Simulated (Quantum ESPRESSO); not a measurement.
Computed results, one entry a study.

## Canted and collinear textures of VSe

The structure is hexagonal, space group P6_3/mmc (No. 194). Conventional cell: a = 3.582 Å, b = 3.582 Å, c = 5.992 Å, α = 90.00°, β = 90.00°, γ = 120.00°. Nearest to V lie 6 Se at 2.55 Å. Nearest to Se lie 6 V at 2.55 Å. Farther neighbours and most contacts between anions are not listed.

```yaml
method: LDA with U = 3.2 eV on V d (ortho-atomic projectors); plane waves with GBRV 1.5 LDA potentials, no spin-orbit coupling (and 1 further level or step)
program: Quantum ESPRESSO 7.5
settings_of_one_run: GBRV 1.5 LDA, potential files Se: se_lda_v1.uspp.F.UPF, V: v_lda_v1.4.uspp.F.UPF, cutoff 544.23 eV, 5×5×3 k-mesh, 54 bands, fermi-dirac occupations, smearing width 0.1 eV, SCF threshold 8.00e-9, symmetry off, Hubbard form dudarev, Hubbard projectors ortho-atomic, starting moments 2 2 0 0 μB
cost: 5 runs, 54 min in all on 4 MPI ranks of Arm Neoverse V1, shared host (the runs of this entry)
notes: The database entry behind the starting cell is an old determination (1939). Without spin–orbit coupling only the angles between moments matter. The cell holds only so many moments, so longer spirals cannot form in it.
lowest_start: random 2, two sublattices 30 degrees apart, random 1 and collinear alternating
its_final_state: antiferromagnetic
its_moments: 2.41 μB
its_net_moment: 0.00426 μB a cell
```

No finished start ends non-collinear. The mesh is coarse, so differences of some ten meV can be noise where moments are itinerant.

[Logs and program files are shortened in this print: banners, set-up blocks, solver, clock and traceback lines can be left out without a mark of their own.]

[Logs are printed without paths, hosts, clocks, repeated set-up lines and the standing remarks that a program may print on its own settings, such as how far it seeks lower states.]

[Hosts, paths, dates, database ids (printed as entryN), source tags and the programs' standing remarks are cut or masked in the printed files.]

[Where a cell is said to come from a database of computed structures, the database is the Materials Project.]
